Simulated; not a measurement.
# Mn_i (tetrahedral) (0) in a 64-atom cell of Si (Fd-3m), part 2 of 2

How does the lattice of Si (Fd-3m) respond to Mn_i (tetrahedral) at charge 0, and which states lie at the filling edge? The model is a cell of 64 host atoms with 1 Mn put in.

Plane-wave PAW DFT, r2SCAN+U (3 eV); relaxation and single points of a defect supercell.

So far: Set-up; Relaxing the atoms, r2SCAN+U (3 eV).

## Step 3: Levels and charges at this geometry

Level of this step: plane-wave PAW DFT, r2SCAN+U; single point of a neutral defect supercell on the structure relaxed with r2SCAN+U.

Defect states can disperse in a cell of this size, so the energy is taken again at a 2×2×2 shifted mesh, on the relaxed structure. This run also reports how far each state near the gap is spread, and the spin density at the nuclei.

The sampling is now a 2×2×2 shifted mesh.

File q0_M3.point/input.yaml:

```yaml
crystal:
  checkpoint: "../q0_M3.relax_smeared.run"
  host: checkpoint
basis:
  ecutwfc: 500
  xc_grid: 2
hamiltonian:
  xc: r2scan
  hubbard: { sites: [{ species: Mn, l: d, u_eff: 3.0 }] }
kpoints:
  mp_grid: { grid: [2, 2, 2], shift: [0.5, 0.5, 0.5] }
magnetization:
  spin_polarized: true
  initial_magnetization: 3
  spin_locking: { lock_magnetization: hard }
scf:
  occupations: { method: fermi_dirac, width: 0.01 }
  max_iter: 80
output:
  forces: true
  eigenvalues: true
  charged_corrections:
    epsilon: 13.32
    static_epsilon: 13.32
    defect_position: [0.5, 0.5, 0.750332]
  eigenstates: { localisation: true }
  populations: true
  efg: {}
  band_densities: [{ bands: [v1, v1] }, { bands: [c1, c1] }]
  write_density: true
  write_potential: true
  volumetric_format: npy
checkpoint:
  read: "../q0_M3.relax_smeared.run"
  write: "../q0_M3.point.run"
  compress: false
  write_wavefunctions: false
  write_every: 100000
```

On the command line:

```bash
$ dft run input.yaml --threads 4 --pin off --max-ram 8478MiB --backend cpu --events-out ev --progress --plain --runs-dir out
```

Numbers of over 12 decimals in the logs are rounded to 6 here.

Log:

```text
[...]
crystal.checkpoint: the structure is that of <dir>, a `relax` run, at its step 12: its result, under r2scan at a charge of 0 e; 65 atoms read, 1 with a starting moment; crystal.structure_sha256 for this input is
[...]
Crystal: 65 atoms, lattice volume = 1290.932 Å³
Basis set: ecut = 500 eV, 32795 PW (Γ), exchange–correlation on 160×160×160 points (8 copies of the dense FFT grid, shifted against one another)
Bands: 202, of which v1, the nominal top of the filled ones, is band 136 counted from 1 (135 counted from 0)
Symmetry: 1 space group operations
[...]
k-points: 4 of 8 (time reversal used)
[...]
Stability of the state it starts from, as read at its close in the collinear treatment: not read, because the mixer in use, unlike msr1, does not test its closes by its own steps (another_mixer); its run was given moments
Starting moments: Σ|m| = 3 μB on 1 of 65 sites; this step starts from the density that it was given
[...]
SCF iter   1: F=—  HF=-44800.926027 eV  |F-HF|=—  |Δ(HF+E_count)|=         —  Δρ=2.16e-3 (↑1.35e-3 ↓2.16e-3)  dr2=2.26e-1  dr2_τ=6.19e-4  dr2_m=6.42e-3  M=3.000 μB ∫|m|=5.475 μB  β_m=1.20  ethr=8.66e-5  ⟨swp⟩=10.0  Hψ=12558  notcnv=0  defer=7
[...]
spin=Collinear: Resta preconditioning applied to the charge; magnetization (m = ρ↑ − ρ↓) channel mixes plain (no charge-response kernel on spin).
SCF iter   2: F=—  HF=-44800.913412 eV  |F-HF|=—  |Δ(HF+E_count)|=   1.26e-2  Δρ=1.06e-3 (↑1.04e-3 ↓1.06e-3)  dr2=6.70e-2  dr2_τ=9.39e-5  dr2_m=6.47e-4  M=3.000 μB ∫|m|=5.417 μB  β_m=1.20  ethr=8.33e-5  ⟨swp⟩=4.5  Hψ=3489  notcnv=0  defer=169  κ⁻¹=1.0e0(r=1)
[...]
SCF iter  13: F=-44800.912793 eV  HF=-44800.912793 eV  |F-HF|=3.72e-8  |Δ(HF+E_count)|=   3.30e-8  Δρ=1.74e-6 (↑1.23e-6 ↓1.74e-6)  dr2=6.26e-8  dr2_τ=2.87e-10  dr2_m=4.01e-9  M=3.000 μB ∫|m|=5.251 μB  ethr=3.69e-11  ⟨swp⟩=18.6  Hψ=13999  notcnv=0
SCF 1 converged in 13 iterations: F = -44800.912793 eV  dr2 = 6.26e-8
[...]
this state was not tested for a lower state beside it, because the mixer in use, unlike msr1, does not test its closes by its own steps (another_mixer; see scf.mixing.algorithm and scf.lower_state_search)
SCF converged after 13 iterations
Magnetization: 3.0000 μB (137.0000 up, 134.0000 down)
Absolute magnetization: 5.2578 μB (∫|ρ↑−ρ↓|, with the PAW one-centre terms)
[...]
Per-site moments (μB) at R_I (Å): [(0.000338308, 0.971556), (-5.571402046528107e-5, 0.972034), (0.000331246, 0.971573), [... 62 left out ...]
Free energy (F): -44800.912793 eV
[...]
Internal energy: -44800.912792 eV  (E = F + TS)
E sigma→0 (E₀):  -44800.912793 eV
Entropy (-TS):   -0.000000 eV (-0.000 meV/atom)
Fermi energy:    7.105547 (↑ 6.635824, ↓ 7.106040) eV
[...]
--- Forces (eV/Å), atoms counted from 1 ---
  atom   1  Si     0.02773725    -0.02829916     0.00061906
  atom   2  Si     0.01408198     0.04494614    -0.01435359
  [... 13 atoms left out ...]
  atom  16  Si     0.01239639     0.01219262     0.01044533
  [... 10 atoms left out ...]
  atom  27  Si     0.02802441    -0.02386145    -0.02210265
  [... 3 atoms left out ...]
  atom  31  Si    -0.07230167     0.07010759     0.07207545
  [... 14 atoms left out ...]
  atom  46  Si    -0.00934379     0.00855104    -0.01250720
  [... 2 atoms left out ...]
  atom  49  Si     0.02209580    -0.01939541    -0.03152392
  [... 7 atoms left out ...]
  atom  57  Si     0.01177849    -0.01368935     0.12060099
  atom  58  Si     0.02461001    -0.03044797    -0.02072890
  atom  59  Si    -0.12189314    -0.01195719    -0.01075859
  [... 1 atom left out ...]
  atom  61  Si    -0.01258795    -0.01169995     0.01128413
  [... 3 atoms left out ...]
  atom  65  Mn     0.03911308    -0.03700322    -0.04149840
  max |Σ_I F_I| component: 6.82e-3 eV/Å
--- PAW observables at the nuclei: V_zz in 10²¹ V/m², potentials from the cell's mean, atoms counted from 1 ---
  [... 30 lines on atoms farther from the defect left out ...]
  atom  16  Si V_zz =    -2.766955   η = 0.2260   by run symmetry: allowed
            electrostatic potential = -1357.879918 V   contact ρ = 12788.915314 e/Å³   contact ρ_s (e/Å³): all electrons -0.515107, valence -0.508072
  [... 20 lines on atoms farther from the defect left out ...]
  atom  27  Si V_zz =    -0.800509   η = 0.0831   by run symmetry: allowed
[...]
atom  31  Si V_zz =    -2.339321   η = 0.0035   by run symmetry: allowed
[...]
atom  46  Si V_zz =    -2.769026   η = 0.2225   by run symmetry: allowed
[...]
atom  49  Si V_zz =    -0.806217   η = 0.0975   by run symmetry: allowed
[...]
atom  57  Si V_zz =    +1.086403   η = 0.6933   by run symmetry: allowed
[...]
atom  58  Si V_zz =    -0.803676   η = 0.0893   by run symmetry: allowed
[...]
atom  59  Si V_zz =    +1.089885   η = 0.6897   by run symmetry: allowed
[...]
atom  61  Si V_zz =    -2.764048   η = 0.2262   by run symmetry: allowed
[...]
atom  65  Mn V_zz =    +2.579720   η = 0.0215   by run symmetry: allowed
[...]
--- Band table (eV; the first three rows and the last of 8) ---
[...]
[... further k-points left out ...]
Occupation matrices written to <dir>
--- Löwdin populations: 65 sites ---
  site symbol       q [e]    m [muB]
     0     Si      3.9613    -0.0016
     1     Si      3.9615    -0.0023
  [... 13 atoms left out ...]
    15     Si      4.0284     0.0239
  [... 10 atoms left out ...]
    26     Si      4.0146    -0.0366
  [... 3 atoms left out ...]
    30     Si      3.9982     0.0324
  [... 14 atoms left out ...]
    45     Si      4.0284     0.0240
  [... 2 atoms left out ...]
    48     Si      4.0147    -0.0369
  [... 7 atoms left out ...]
    56     Si      4.0249    -0.0758
    57     Si      4.0146    -0.0367
    58     Si      4.0250    -0.0761
  [... 1 atom left out ...]
    60     Si      4.0284     0.0238
  [... 3 atoms left out ...]
    64     Mn     14.2211     3.7272
  spilling = 0.010354 (of n_electrons = 271.000000)
--- Band densities, each state counted as filled ---
  window                                       electrons  max residual (eV)  cut levels
  bands: [v1, v1]                    1.000000 + 1.000000             3.0e-4           2
  bands: [c1, c1]                    1.000000 + 1.000000             3.0e-4           2
```

Wall time 6.6 min (4 threads of Arm Neoverse V2, shared host); peak memory 7.4 GiB.

Under r2SCAN+U (3 eV) at a 2×2×2 shifted mesh the largest force component on this structure is 0.12 eV/Å, so it isn't at rest in these settings.

States next to the filling edge at the first k-point, on the run's own zero (eigenstates.tsv). The participation number counts the atoms that a state is spread over, of 65; bands count from 0.

```csv
spin,band,energy (eV),occupation,participation,largest share on,share
down,128,5.367,1.00,55.0,Si56,0.03
down,129,5.448,1.00,55.3,Si33,0.02
down,130,5.882,1.00,62.4,Mn65,0.03
down,131,5.907,1.00,64.0,Si52,0.02
down,132,6.876,1.00,10.2,Mn65,0.29
down,133,6.943,1.00,13.7,Mn65,0.24
down,134,7.283,0.00,59.0,Mn65,0.04
down,135,7.483,0.00,39.0,Mn65,0.11
down,136,7.519,0.00,46.5,Mn65,0.08
down,137,7.666,0.00,53.7,Mn65,0.06
down,138,7.873,0.00,52.7,Mn65,0.07
up,131,5.228,1.00,55.4,Mn65,0.05
up,132,5.447,1.00,55.1,Si20,0.02
up,133,5.602,1.00,43.2,Mn65,0.07
up,134,5.607,1.00,42.3,Mn65,0.07
up,135,5.990,1.00,64.4,Si31,0.02
up,136,6.000,1.00,64.4,Si46,0.02
up,137,7.269,0.00,55.1,Mn65,0.06
up,138,7.397,0.00,64.4,Si20,0.02
up,139,7.408,0.00,64.3,Si1,0.02
up,140,7.752,0.00,60.9,Mn65,0.03
up,141,7.851,0.00,64.5,Si16,0.02
```

Under r2SCAN+U (3 eV) at the first k-point of a 2×2×2 shifted mesh, the highest filled state is spin down, spread over 14 of 65 atoms, and the lowest empty one, 0.33 eV above it, is spin up, spread over 55 of 65 atoms.

Löwdin populations of the atoms near the centre, and their excess over far atoms of the same element, which can also hold differences between inequivalent host sites (the log counts sites from 0):

```csv
atom,distance from the centre (Å),electrons,excess
Mn65,0.02,14.221,-
Si61,2.42,4.028,0.067
Si46,2.42,4.028,0.067
Si16,2.42,4.028,0.067
Si31,2.50,3.998,0.036
Si58,2.72,4.015,0.053
Si27,2.72,4.015,0.053
Si49,2.72,4.015,0.053
```

The largest moments in the atoms' spheres: Mn65 3.48, Si42 -0.02, Si59 -0.02, Si57 -0.02, Si31 0.01, Si49 -0.01 μB.

Contact couplings A = (2/3) μ0 ge μB gN μN ρs / (2S h), for each element's most abundant magnetic isotope:

```csv
atom,isotope,distance from the centre (Å),contact spin density (e/Å³),A (MHz)
Mn65,55Mn,0.02,-1.92,-105.1
Si16,29Si,2.42,-0.515,22.6
Si46,29Si,2.42,-0.514,22.6
Si61,29Si,2.42,-0.514,22.6
Si24,29Si,5.96,-0.195,8.5
Si21,29Si,5.96,-0.194,8.5
Si30,29Si,5.96,-0.193,8.5
Si20,29Si,4.82,0.163,-7.1
Si29,29Si,4.51,-0.136,6.0
Si8,29Si,4.51,-0.135,5.9
```

Spin density in the ac plane at fractional y = 0.500, through the centre, with atoms of Si and Mn within 0.45 Å of it.

Values in e/Å³, 13 rows by 16 columns, each cell a mean:
```
0.0 0.0 0.0 0.0 0.0 0.0 0.0 0.0 0.0 0.0 0.0 0.0 0.0 0.0 0.0 0.0
0.0 0.0 0.0 0.0 0.0 0.0 0.0 0.0 0.0 0.0 0.0 0.0 0.0 0.0 0.0 0.0
0.0 0.0 0.0 0.0 0.0 0.0 0.1 1.1 1.6 0.1 0.0 0.0 0.0 0.0 0.0 0.0
0.0 0.0 0.0 0.0 0.0 0.0 0.1 1.7 2.4 0.2 0.0 0.0 0.0 0.0 0.0 0.0
0.0 0.0 0.0 0.0 0.0 0.0 0.0 0.1 0.1 0.0 0.0 0.0 0.0 0.0 0.0 0.0
0.0 0.0 0.0 0.0 0.0 0.0 0.0 0.0 0.0 0.0 0.0 0.0 0.0 0.0 0.0 0.0
0.0 0.0 0.0 0.0 0.0 0.0 0.0 0.0 0.0 0.0 0.0 0.0 0.0 0.0 0.0 0.0
0.0 0.0 0.0 0.0 0.0 0.0 0.0 0.0 0.0 0.0 0.0 0.0 0.0 0.0 0.0 0.0
0.0 0.0 0.0 0.0 0.0 0.0 0.0 0.0 0.0 0.0 0.0 0.0 0.0 0.0 0.0 0.0
0.0 0.0 0.0 0.0 0.0 0.0 0.0 0.0 0.0 0.0 0.0 0.0 0.0 0.0 0.0 0.0
0.0 0.0 0.0 0.0 0.0 0.0 0.0 0.0 0.0 0.0 0.0 0.0 0.0 0.0 0.0 0.0
0.0 0.0 0.0 0.0 0.0 0.0 0.0 0.0 0.0 0.0 0.0 0.0 0.0 0.0 0.0 0.0
0.0 0.0 0.0 0.0 0.0 0.0 0.0 0.0 0.0 0.0 0.0 0.0 0.0 0.0 0.0 0.0
```
Columns run along a (10.9 Å), rows up along c (10.9 Å). Atoms in or near the plane, at fractional coordinates: Si at (0.00, 0.00), Si at (0.25, 0.25), Si at (0.00, 0.50), Si at (0.25, 0.75), Si at (0.50, 0.00), Si at (0.75, 0.25), Si at (0.50, 0.49), Si at (0.76, 0.75), Mn at (0.50, 0.75).

Electrostatic potential energy in the ac plane at fractional y = 0.500, through the centre, with atoms of Si and Mn within 0.45 Å of it. With pseudopotentials it is smooth inside the atoms' cores, unlike the true potential.

Values in eV, 13 rows by 16 columns, each cell a mean:
```
-30  -1   8   9  10   9   4 -23 -29   0   8   9  10   9   4 -22
  6   7   7   6   6   7   7   4   3   6   7   7   6   7   7   6
 10   9   4 -23 -30  -1   3 -23 -29  -1   4 -19 -31  -3   8   9
 10   9   3 -31 -39  -4   2 -31 -38  -4   3 -28 -41  -7   8  10
  8   8   7   4   3   7   7   3   1   6   7   4   2   6   8   8
-16   2   8   9   9   9   6  -9 -13   3   8   9   9   9   5 -11
-45  -6   8  10  10   9   2 -38 -47  -5   8  10  10   9   2 -37
 -6   5   8   9   9   8   6  -5  -9   4   8   9   9   8   6  -3
  9   8   6  -2  -5   5   8   9   9   8   6  -2  -5   5   8   9
 10   9   2 -36 -46  -6   8  10  10   9   2 -37 -46  -6   8  10
  9   8   5 -11 -17   2   8   9   9   8   5 -11 -17   2   8   9
  3   6   7   8   8   8   7   3   2   6   7   8   8   8   7   4
-39  -4   8  10  10   9   3 -32 -39  -3   8  10  10   9   3 -30
```
Columns run along a (10.9 Å; values clipped at the 3rd and 97th percentile), rows up along c (10.9 Å). Atoms in or near the plane, at fractional coordinates: Si at (0.00, 0.00), Si at (0.25, 0.25), Si at (0.00, 0.50), Si at (0.25, 0.75), Si at (0.50, 0.00), Si at (0.75, 0.25), Si at (0.50, 0.49), Si at (0.76, 0.75), Mn at (0.50, 0.75).

Valence density in the ac plane at fractional y = 0.500, through the centre, with atoms of Si and Mn within 0.45 Å of it. It is the smooth field of the valence electrons, not physical close to the nuclei.

Ten steps, logarithmic in the rise over the least value, from '_' (0 e/Å³) to '@' (20 e/Å³), each cell a mean:
```
....::..________________..::......::....______________....::..
::::......______________....::::::::....______________....::::
..............______......................________............
______......................::::::......................______
________..::::....::::....::++##**--......::::..::::....______
________..::..____..::....==%%@@@@**::....::..__..::....______
________..::::....::::....--##@@%%++::....::......::....______
________....::::::::........--==--::........::::::::....______
____........................................................__
..........____________..................______________........
..::::..________________..::::::::::....______________....::::
__..::..________________..::..__..::....______________....::..
....::..________________..::......::::..______________....::..
::::......____________....::::::::::....______________....::::
..............____..........................______............
______....................____________..................______
________....::....::::..______________....::::..::::....______
________..::..____..::..______________....::..__..::....______
________..::::....::::..______________....::......::....______
________....::::::::....______________....::::::::::....______
____........................________........................__
..........____________..................______________........
..::::..______________....::::..::::....______________....::::
__..::..________________..::..__..::....______________....::..
```
Columns run along a (10.9 Å), rows up along c (10.9 Å). Atoms in or near the plane, at fractional coordinates: Si at (0.00, 0.00), Si at (0.25, 0.25), Si at (0.00, 0.50), Si at (0.25, 0.75), Si at (0.50, 0.00), Si at (0.75, 0.25), Si at (0.50, 0.49), Si at (0.76, 0.75), Mn at (0.50, 0.75).

From the caveats of place-levels on the r2SCAN+U (3 eV) run of this state at a 2×2×2 shifted mesh, each cut to its opening words:

- charge 0 (3 μB): flagged: stability check not made

## Step 4: Outcome

```yaml
charge: 0
total_moment: 3.00 μB, locked in the input
energy_gained_in_the_first_finished_relaxation_of_this_state_as_set_up: 1.34 eV, from the start as set up
largest_displacement_from_the_places_given_at_the_start: 0.14 Å
neighbours_of_mn65: Si 2.43, Si 2.43, Si 2.43, Si 2.48, Si 2.71, Si 2.71, Si 2.71 Å
highest_filled_state_at_the_first_k_point: spin down, spread over 14 of 65 atoms
lowest_empty_state_at_the_first_k_point: 0.33 eV above it, spin up, spread over 55 of 65 atoms
largest_moment_in_an_atom_s_sphere: 3.48 μB on Mn65
largest_contact_hyperfine_coupling: -105 MHz (55Mn, Mn65)
```

What this shows: At charge 0 the cell relaxes by 1.34 eV from its start (a figure that depends in part on that start) in its first finished relaxation; after the last one (r2SCAN+U (3 eV)) atoms stand up to 0.14 Å from the places given at the start; at the first k-point the highest filled state is spread over 14 of 65 atoms and the lowest empty one lies 0.33 eV above it. place-levels (r2SCAN+U) holds charge 0 at 3 μB, and puts (+1/0) at 0.78 eV above the valence top, with a gap of 0.77 eV. The energy fell by 1.340 eV from the randomly displaced start; against the sites as typed, Si31 ends farthest off, by 0.14 Å, once the mean shift is taken out. Keep in mind: the impurity's levels and spin depend on the U chosen (Mn d 3.0 eV); force components of up to 0.12 eV/Å remain in a run at the final settings.

[Logs are printed without paths, hosts, clocks, repeated set-up lines and the standing remarks that a program may print on its own settings, such as how far it seeks lower states.]

[Hosts, paths, dates, database ids (printed as entryN), source tags and the programs' standing remarks are cut or masked in the printed files.]

[A defect's name tells the site on which it was built; relaxed atoms can leave that site.]

[For some hosts the program warned that the k-mesh of the response run may be too coarse for force constants and the static dielectric constant; such warnings are not shown here.]
